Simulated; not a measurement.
# NbAl3 with a Al vacancy: spectral function in the small cell's zone

Wanted: the spectral function A(k,E) of NbAl3 with a Al vacancy along the parent's path.

Main program and level: unnamed code; DFT, PBEsol, plane-wave PAW, default files, scalar-relativistic.

### 1. The host crystal

It takes space group I4/mmm (No. 139, tetragonal). The conventional cell has a = 3.834 Å, b = 3.834 Å, c = 8.585 Å, α = 90.00°, β = 90.00°, γ = 90.00°. Nearest to Nb lie 12 Al at 2.71 to 2.88 Å. Nearest to Al lie 8 Al at 2.71 to 2.88 Å and 4 Nb at 2.88 Å. Nearest to Al lie 4 Nb at 2.71 Å and 8 Al at 2.88 Å. Farther neighbours are not listed.

### 2. The host crystal

The perfect host is the reference for the supercell.

File input.yaml:

```yaml
crystal:
  lattice:
    - [-1.9169829227, 1.9169829227, 4.2924503537]
    - [1.9169829227, -1.9169829227, 4.2924503537]
    - [1.9169829227, 1.9169829227, -4.2924503537]
  atoms:
    - { symbol: Nb, position: [0.0, 0.0, 0.0] }
    - { symbol: Al, position: [0.25, 0.75, 0.5] }
    - { symbol: Al, position: [0.75, 0.25, 0.5] }
    - { symbol: Al, position: [0.5, 0.5, 0.0] }
kpoints:
  mp_grid: { grid: [8, 8, 8] }
scf:
  occupations: { method: fermi_dirac, width: 0.05 }
  n_extra_bands: 4
hamiltonian:
  xc: pbesol
  pseudopotentials: { kind: paw }
output:
  forces: true
  stress: true
```

Run with:

```
$ dft run input.yaml --threads 4 --pin off --max-ram 10240MiB --backend cpu --events-out ev --progress --plain --runs-dir out
```

Numbers of over 12 decimals in the logs are rounded to 6 here.

Log:

```text
scf.n_extra_bands = 4 over 11 filled bands (N_el = 22.0): the run solves 15 bands
Engine: dft, x86_64-unknown-linux-gnu
Pseudopotentials: kind: paw
Pseudopotential: Nb, paw, valence charge 13, recommended cutoff 420 eV (normal), Nb.paw
Pseudopotential: Al, paw, valence charge 3, recommended cutoff 420 eV (normal), Al.paw
Functional definition: PBEsol
  exchange = pbesol_x
  correlation = pbesol_c
Crystal: 4 atoms, lattice volume = 63.096 Å³
Basis set: ecut = 420 eV, 1219 PW (Γ), exchange–correlation on 72×72×72 points (8 copies of the dense FFT grid, shifted against one another)
Bands: 15, of which v1, the nominal top of the filled ones, is band 11 counted from 1 (10 counted from 0)
Symmetry: 16 space group operations
Space group: I4/mmm (ITA 139), of the structure as read, at distance tolerance 4.0e-5 Å
k-points: 59 of 512
Non-local potential: Nb, projectors of the file, l = 0: 3, l = 1: 2, l = 2: 2, l = 3: 1
Non-local potential: Al, projectors of the file, l = 0: 2, l = 1: 2, l = 2: 1
PAW form: soft (Blöchl's): semilocal exchange-correlation on the pseudo side does not see the compensation charge
PAW frozen core: Nb, regenerated for the run's functional, and the local potential with it (the file was generated under x = pbe(κ = 0.804, μ = 0.219515), c = pbe(β = 0.066725))
PAW frozen core: Al, regenerated for the run's functional, and the local potential with it (the file was generated under x = pbe(κ = 0.804, μ = 0.219515), c = pbe(β = 0.066725))
PAW one-centre angular grid: Nb, 590 points (default); XC on 64 Gauss nodes
PAW one-centre angular grid: Al, 110 points (default); XC on 64 Gauss nodes
Initial density: superposition of atomic densities (neutral atoms: chi_scale 0, normalization atom), corrected by the library's trained network
Initial wavefunctions: pseudopotential atomic-orbital guess
Functional: x = pbesol(κ = 0.804, μ = 0.123457), c = pbesol(β = 0.046)
SCF iter   1: F=—  HF=-6070.799139 eV  |F-HF|=—  |Δ(HF+E_count)|=         —  Δρ=3.11e-3  dr2=1.27e-2  ethr=1.77e-3  ⟨swp⟩=5.9  Hψ=5357  notcnv=0
preconditioner: auto → Kerker (q_TF=auto, 2.289 Å⁻¹)  [metal: Δε(μ)=0.083 eV  Ē_g=5.892 eV  σ=0.050 eV  W_gap=0.36  n_scr=10 (ndim 8)  ℏωp=17.5 eV  f_vac=0.000  D(μ)=0.38/eV (n_scr^D=0)]
SCF iter   2: F=—  HF=-6070.797114 eV  |F-HF|=—  |Δ(HF+E_count)|=   2.02e-3  Δρ=1.56e-3  dr2=2.13e-3  ethr=5.75e-5  ⟨swp⟩=1.1  Hψ=1361  notcnv=0
SCF iter   3: F=—  HF=-6070.796675 eV  |F-HF|=—  |Δ(HF+E_count)|=   4.39e-4  Δρ=5.62e-4  dr2=4.10e-4  ethr=9.66e-6  ⟨swp⟩=2.0  Hψ=1241  notcnv=0
SCF iter   4: F=—  HF=-6070.796557 eV  |F-HF|=—  |Δ(HF+E_count)|=   1.18e-4  Δρ=1.05e-4  dr2=7.31e-6  ethr=1.87e-6  ⟨swp⟩=2.0  Hψ=1225  notcnv=0
SCF iter   5: F=—  HF=-6070.796562 eV  |F-HF|=—  |Δ(HF+E_count)|=   4.55e-6  Δρ=1.50e-5  dr2=1.22e-7  ethr=3.32e-8  ⟨swp⟩=2.0  Hψ=1267  notcnv=0
SCF iter   6: F=-6070.796562 eV  HF=-6070.796562 eV  |F-HF|=1.45e-10  |Δ(HF+E_count)|=   2.76e-9  Δρ=1.82e-6  dr2=1.27e-9  ethr=4.55e-10  ⟨swp⟩=3.6  Hψ=2524  notcnv=0
SCF 1 converged in 6 iterations: F = -6070.796562 eV  dr2 = 1.27e-9
  greatest PAW one-centre occupation: 0.997 electrons in one spin orbital (limit 2), on the Nb atom at site 0 (counted from 0), in its partial waves of l = 0
SCF converged after 6 iterations
Free energy (F): -6070.796562 eV
Harris-Foulkes:  -6070.796562 eV  (|F-HF|=1.45e-10)
Internal energy: -6070.793271 eV  (E = F + TS)
E sigma→0 (E₀):  -6070.794916 eV
Entropy (-TS):   -0.003291 eV (-0.823 meV/atom)
Fermi energy:    11.329329 eV
--- Per-component energies (eV) ---
  E_band       = -96.194153
  E_kinetic    = 466.668258
  E_local      = -1115.986088  (includes V_loc(G=0)·N_el)
  E_nonlocal   = 153.725502
  E_hartree    = 410.837851
  E_xc         = -294.246800
  E_vxc        = -302.016785  (∫ρ·V_xc dr)
  E_paw        = -4382.773705  (= ΣΔE_a)
  E_vpaw       = -120.260849  (= ΣTr[D̂ρ^β])
  E_aug_tail   = -0.000001  (compensation charges beyond the density's cutoff)
  E_ewald      = -1309.264414
  E_core_change = 0.246126  (= ΣΔE_core)
  E_smearing   = -0.003291  (= −TS)
  E_closure    = -0.000000  (closes the sum)
  Σ components = -6070.796562   (vs F -6070.796562, Δ=0.00e0)
--- Forces (eV/Å), atoms counted from 1 ---
  atom   1  Nb    -0.00000000    -0.00000000     0.00000000
  atom   2  Al    -0.00000000     0.00000000    -0.00000000
  atom   3  Al     0.00000000    -0.00000000     0.00000000
  atom   4  Al     0.00000000    -0.00000000    -0.00000000
  max |Σ_I F_I| component: 8.67e-18 eV/Å
--- Stress (GPa, compression-positive) ---
       -1.082579       0.000000       0.000000
        0.000000      -1.082579       0.000000
        0.000000      -0.000000      -0.788921
  P = ⅓ Tr σ = -0.9847 GPa (-9.847 kbar)
```

It took 0.9 s on 4 threads of AMD EPYC 7B13 (Zen 3), shared host; peak memory 0.44 GiB.

The column dr2 measures how far the density is from self-consistency, as an energy; F and HF (Harris–Foulkes) agree once it is small.

This step gave:

```yaml
free_energy: -6070.7966 eV
energy_at_zero_smearing: -6070.7949 eV
smearing_term_ts: 0.003291 eV
fermi_energy: 11.33 eV
symmetry_operations: 16
pressure: -0.9847 GPa
```

The run ends at a pressure of -0.98 GPa.

### 3. Relaxing the atoms

System of this step: Nb8Al23. The cell holds 31 atoms: 8 Nb and 23 Al. Its edges and angles: a = 7.668 Å, b = 7.668 Å, c = 8.585 Å, α = 90.0°, β = 90.0°, γ = 90.0°. It derives from NbAl3. How the cell was made: vacancy; removed: Al. Nearest the centre at fractional (0.250, 0.500, 0.750): Al14 at 2.71 Å, Al15 at 2.71 Å, Al16 at 2.71 Å, Al12 at 2.71 Å, Nb4 at 2.88 Å, Nb3 at 2.88 Å, Nb7 at 2.88 Å, Nb5 at 2.88 Å.

Atoms near a foreign or missing neighbour move off the ideal sites, so they are relaxed first.

File input.yaml:

```yaml
crystal:
  lattice:
    - [7.6679316908, 0.0, 0.0]
    - [0.0, 7.6679316908, 0.0]
    - [0.0, 0.0, 8.5849007074]
  atoms:
    - { symbol: Nb, position: [0.0, 0.0, 0.0] }
    - { symbol: Nb, position: [0.5, 0.0, 0.0] }
    - { symbol: Nb, position: [0.0, 0.5, 0.0] }
    - { symbol: Nb, position: [0.25, 0.25, 0.5] }
    - { symbol: Nb, position: [0.5, 0.5, 0.0] }
    - { symbol: Nb, position: [0.75, 0.25, 0.5] }
    - { symbol: Nb, position: [0.25, 0.75, 0.5] }
    - { symbol: Nb, position: [0.75, 0.75, 0.5] }
    - { symbol: Al, position: [0.25, 0.0, 0.25] }
    - { symbol: Al, position: [0.75, 0.0, 0.25] }
    - { symbol: Al, position: [0.25, 0.5, 0.25] }
    - { symbol: Al, position: [0.5, 0.25, 0.75] }
    - { symbol: Al, position: [0.75, 0.5, 0.25] }
    - { symbol: Al, position: [0.0, 0.25, 0.75] }
    - { symbol: Al, position: [0.5, 0.75, 0.75] }
    - { symbol: Al, position: [0.0, 0.75, 0.75] }
    - { symbol: Al, position: [0.0, 0.25, 0.25] }
    - { symbol: Al, position: [0.5, 0.25, 0.25] }
    - { symbol: Al, position: [0.0, 0.75, 0.25] }
    - { symbol: Al, position: [0.5, 0.75, 0.25] }
    - { symbol: Al, position: [0.75, 0.5, 0.75] }
    - { symbol: Al, position: [0.25, 0.0, 0.75] }
    - { symbol: Al, position: [0.75, 0.0, 0.75] }
    - { symbol: Al, position: [0.0, 0.0, 0.5] }
    - { symbol: Al, position: [0.5, 0.0, 0.5] }
    - { symbol: Al, position: [0.0, 0.5, 0.5] }
    - { symbol: Al, position: [0.25, 0.25, 0.0] }
    - { symbol: Al, position: [0.5, 0.5, 0.5] }
    - { symbol: Al, position: [0.75, 0.25, 0.0] }
    - { symbol: Al, position: [0.25, 0.75, 0.0] }
    - { symbol: Al, position: [0.75, 0.75, 0.0] }
kpoints:
  mp_grid: { grid: [4, 4, 4] }
scf:
  occupations: { method: fermi_dirac, width: 0.05 }
  n_extra_bands: 31
hamiltonian:
  xc: pbesol
  pseudopotentials: { kind: paw }
output:
  forces: true
relax:
  f_tol: 0.04
  max_steps: 40
```

Log:

```text
[...]
Crystal: 31 atoms, lattice volume = 504.768 Å³
Basis set: ecut = 420 eV, 9833 PW (Γ), exchange–correlation on 108×108×120 points (8 copies of the dense FFT grid, shifted against one another)
Bands: 118, of which v1, the nominal top of the filled ones, is band 87 counted from 1 (86 counted from 0)
Symmetry: 8 space group operations
[...]
k-points: 18 of 64 (time reversal used)
[...]
SCF iter   1: F=—  HF=-48038.668776 eV  |F-HF|=—  |Δ(HF+E_count)|=         —  Δρ=3.30e-3  dr2=1.28e-1  ethr=1.77e-3  ⟨swp⟩=6.8  Hψ=9409  notcnv=0  defer=71
[...]
SCF iter   6: F=-48038.644707 eV  HF=-48038.644708 eV  |F-HF|=4.50e-7  |Δ(HF+E_count)|=   1.39e-6  Δρ=1.10e-5  dr2=1.46e-6  ethr=8.90e-9  ⟨swp⟩=2.1  Hψ=5505  notcnv=0
SCF 1 converged in 6 iterations: F = -48038.644707 eV  dr2 = 1.46e-6
[...]
relax step   1: F+E_penalty+E_count = -48038.64470707 eV  Δ(F+E_penalty+E_count) = +0.000e0 eV  max|allowed force component| = 3.869e-1 eV/Å  Δτ_max = 0.0000 Å  (6 SCF iters, dr2 threshold 4.00e-5 eV, accepted)
[...]
iter 1 solved again at ethr=8.41e-4 eV; its pass at ethr=3.10e-3 eV (dr2=1.46e0 eV) is discarded
[...]
SCF iter   6: F=-48038.825259 eV  HF=-48038.825259 eV  |F-HF|=1.85e-7  |Δ(HF+E_count)|=   1.16e-6  Δρ=5.72e-6  dr2=2.94e-7  ethr=4.24e-9  ⟨swp⟩=2.0  Hψ=6086  notcnv=0
SCF 2 converged in 6 iterations: F = -48038.825259 eV  dr2 = 2.94e-7
relax step   2: F+E_penalty+E_count = -48038.82525885 eV  Δ(F+E_penalty+E_count) = -1.806e-1 eV  max|allowed force component| = 5.958e-1 eV/Å  Δτ_max = 0.1211 Å  (6 SCF iters, dr2 threshold 9.36e-6 eV, accepted)
SCF iter   1: F=—  HF=-48038.949945 eV  |F-HF|=—  |Δ(HF+E_count)|=         —  Δρ=3.60e-3  dr2=2.80e-1  ethr=9.66e-4  ⟨swp⟩=3.4  Hψ=3721  notcnv=0  defer=314
[...]
SCF iter   6: F=-48038.907982 eV  HF=-48038.907982 eV  |F-HF|=1.85e-7  |Δ(HF+E_count)|=   2.87e-7  Δρ=5.58e-6  dr2=4.58e-7  ethr=2.04e-9  ⟨swp⟩=1.9  Hψ=5098  notcnv=0
SCF 3 converged in 6 iterations: F = -48038.907982 eV  dr2 = 4.58e-7
relax step   3: F+E_penalty+E_count = -48038.90798168 eV  Δ(F+E_penalty+E_count) = -8.272e-2 eV  max|allowed force component| = 1.568e-1 eV/Å  Δτ_max = 0.0556 Å  (6 SCF iters, dr2 threshold 2.22e-5 eV, accepted)
[...]
relax step   4: F+E_penalty+E_count = -48038.91345058 eV  Δ(F+E_penalty+E_count) = -5.469e-3 eV  max|allowed force component| = 1.877e-2 eV/Å  Δτ_max = 0.0112 Å  (6 SCF iters, dr2 threshold 1.70e-6 eV, accepted)
[...]
SCF iter   7: F=-48038.913451 eV  HF=-48038.913451 eV  |F-HF|=0.00e0  |Δ(HF+E_count)|=    0.00e0  Δρ=1.93e-8  dr2=2.01e-12  ethr=1.00e-12  ⟨swp⟩=1.0  Hψ=4009  notcnv=0
SCF 5 converged in 7 iterations: F = -48038.913451 eV  dr2 = 2.01e-12
relax step   5: F+E_penalty+E_count = -48038.91345058 eV  Δ(F+E_penalty+E_count) = -4.147e-10 eV  max|allowed force component| = 1.878e-2 eV/Å  Δτ_max = 0.0000 Å  (7 SCF iters, accepted)
SCF converged after 7 iterations
Free energy (F): -48038.913451 eV
[...]
Internal energy: -48038.795502 eV  (E = F + TS)
E sigma→0 (E₀):  -48038.854476 eV
Entropy (-TS):   -0.117949 eV (-3.805 meV/atom)
Fermi energy:    10.643607 eV
[...]
--- Forces (eV/Å), atoms counted from 1 ---
  atom   1  Nb     0.00716562     0.00000000     0.00587495
  atom   2  Nb    -0.00716562     0.00000000     0.00587495
  atom   3  Nb     0.00232461     0.00000000    -0.00080340
  atom   4  Nb     0.00000000     0.00232461     0.00080340
  atom   5  Nb    -0.00232461     0.00000000    -0.00080340
  atom   6  Nb    -0.00000000     0.00716562    -0.00587495
  atom   7  Nb     0.00000000    -0.00232461     0.00080340
  atom   8  Nb    -0.00000000    -0.00716562    -0.00587495
  atom   9  Al     0.00000000     0.00000000     0.01877677
  atom  10  Al     0.00000000     0.00000000    -0.00000000
  atom  11  Al     0.00000000     0.00000000    -0.00000000
  atom  12  Al    -0.00329476     0.00329476    -0.00000000
  atom  13  Al     0.00000000     0.00000000    -0.01877677
  atom  14  Al     0.00329476     0.00329476    -0.00000000
  atom  15  Al    -0.00329476    -0.00329476    -0.00000000
  atom  16  Al     0.00329476    -0.00329476    -0.00000000
  atom  17  Al     0.00293428     0.00293428     0.00000000
  atom  18  Al    -0.00293428     0.00293428     0.00000000
  atom  19  Al     0.00293428    -0.00293428     0.00000000
  atom  20  Al    -0.00293428    -0.00293428     0.00000000
  atom  21  Al    -0.00000000     0.00000000    -0.00552064
  atom  22  Al    -0.00000000     0.00000000     0.00552064
  atom  23  Al    -0.00000000     0.00000000     0.00000000
  atom  24  Al     0.00502506     0.00000000    -0.01134705
  atom  25  Al    -0.00502506     0.00000000    -0.01134705
  atom  26  Al    -0.00503156     0.00000000    -0.00453728
  atom  27  Al    -0.00000000    -0.00503156     0.00453728
  atom  28  Al     0.00503156     0.00000000    -0.00453728
  atom  29  Al     0.00000000     0.00502506     0.01134705
  atom  30  Al    -0.00000000     0.00503156     0.00453728
  atom  31  Al     0.00000000    -0.00502506     0.01134705
  max |Σ_I F_I| component: 1.97e-17 eV/Å
--- Relaxed structure (5 steps of the walk, 5 accepted, 0 SCFs on fresh bases) ---
  F+E_penalty+E_count = -48038.91345058 eV   max|allowed force component| = 1.878e-2 eV/Å
  atoms:
    - { symbol: Nb, position: [0.00153907, 0, -0.000154323] }
    - { symbol: Nb, position: [0.498461, 0, -0.000154323] }
    - { symbol: Nb, position: [-0.00578845, 0.500000, 0.00488716] }
    - { symbol: Nb, position: [0.250000, 0.244212, 0.495113] }
    - { symbol: Nb, position: [0.505788, 0.500000, 0.00488716] }
    - { symbol: Nb, position: [0.750000, 0.251539, 0.500154] }
    - { symbol: Nb, position: [0.250000, 0.755788, 0.495113] }
    - { symbol: Nb, position: [0.750000, 0.748461, 0.500154] }
    - { symbol: Al, position: [0.250000, 0, 0.247297] }
    - { symbol: Al, position: [0.750000, 0, 0.25] }
    - { symbol: Al, position: [0.250000, 0.500000, 0.25] }
    - { symbol: Al, position: [0.488647, 0.261353, 0.75] }
    - { symbol: Al, position: [0.750000, 0.500000, 0.252703] }
    - { symbol: Al, position: [0.011353, 0.261353, 0.75] }
    - { symbol: Al, position: [0.488647, 0.738647, 0.75] }
    - { symbol: Al, position: [0.011353, 0.738647, 0.75] }
    - { symbol: Al, position: [0.000414034, 0.250414, 0.25] }
    - { symbol: Al, position: [0.499586, 0.250414, 0.25] }
    - { symbol: Al, position: [0.000414034, 0.749586, 0.25] }
    - { symbol: Al, position: [0.499586, 0.749586, 0.25] }
    - { symbol: Al, position: [0.750000, 0.500000, 0.750566] }
    - { symbol: Al, position: [0.250000, 0, 0.749434] }
    - { symbol: Al, position: [0.750000, 0, 0.75] }
    - { symbol: Al, position: [-0.0021337, 0, 0.503091] }
    - { symbol: Al, position: [0.502134, 0, 0.503091] }
    - { symbol: Al, position: [0.00772336, 0.500000, 0.508675] }
    - { symbol: Al, position: [0.250000, 0.257723, -0.00867472] }
    - { symbol: Al, position: [0.492277, 0.500000, 0.508675] }
    - { symbol: Al, position: [0.750000, 0.247866, -0.00309135] }
    - { symbol: Al, position: [0.250000, 0.742277, -0.00867472] }
    - { symbol: Al, position: [0.750000, 0.752134, -0.00309135] }
```

The job ended after 73 s (4 threads; peak memory 1.9 GiB).

This run has no spin polarisation although its electron count is odd.

The steps of the relaxation:

```tsv
step	energy less that of the first step (eV)	largest force component (eV/Å)
1	0.0000	0.3869
2	-0.1806	0.5958
3	-0.2633	0.1568
4	-0.2687	0.0188
5	-0.2687	0.0188
```

The run keeps the 8 symmetry operations that it works with, so distortions that break them were not tested.

The atoms that moved most (Å):

```tsv
atom	dx	dy	dz	length
Al15	-0.087	-0.087	0.000	0.123
Al12	-0.087	0.087	0.000	0.123
Al16	0.087	-0.087	0.000	0.123
Al14	0.087	0.087	0.000	0.123
Al28	-0.059	0.000	0.074	0.095
Al30	0.000	-0.059	-0.074	0.095
Al26	0.059	0.000	0.074	0.095
Al27	0.000	0.059	-0.074	0.095
```

Numbers from this step:

```yaml
free_energy: -48038.9135 eV
energy_at_zero_smearing: -48038.8545 eV
smearing_term_ts: 0.1179 eV
fermi_energy: 10.64 eV
symmetry_operations: 8
```

The relaxation ends 8.7 meV an atom lower, with a largest force component of 0.019 eV/Å.

(Part 1 of 2 ends here.)

[Logs are printed without paths, hosts, clocks, repeated set-up lines and the standing remarks that a program may print on its own settings, such as how far it seeks lower states.]

[Hosts, paths, dates, database ids (printed as entryN), source tags and the programs' standing remarks are cut or masked in the printed files.]

[Maps of the electrostatic potential energy from the program leave out the sawtooth potential of an applied field or a dipole correction, so their vacuum need not be flat; work functions include it.]
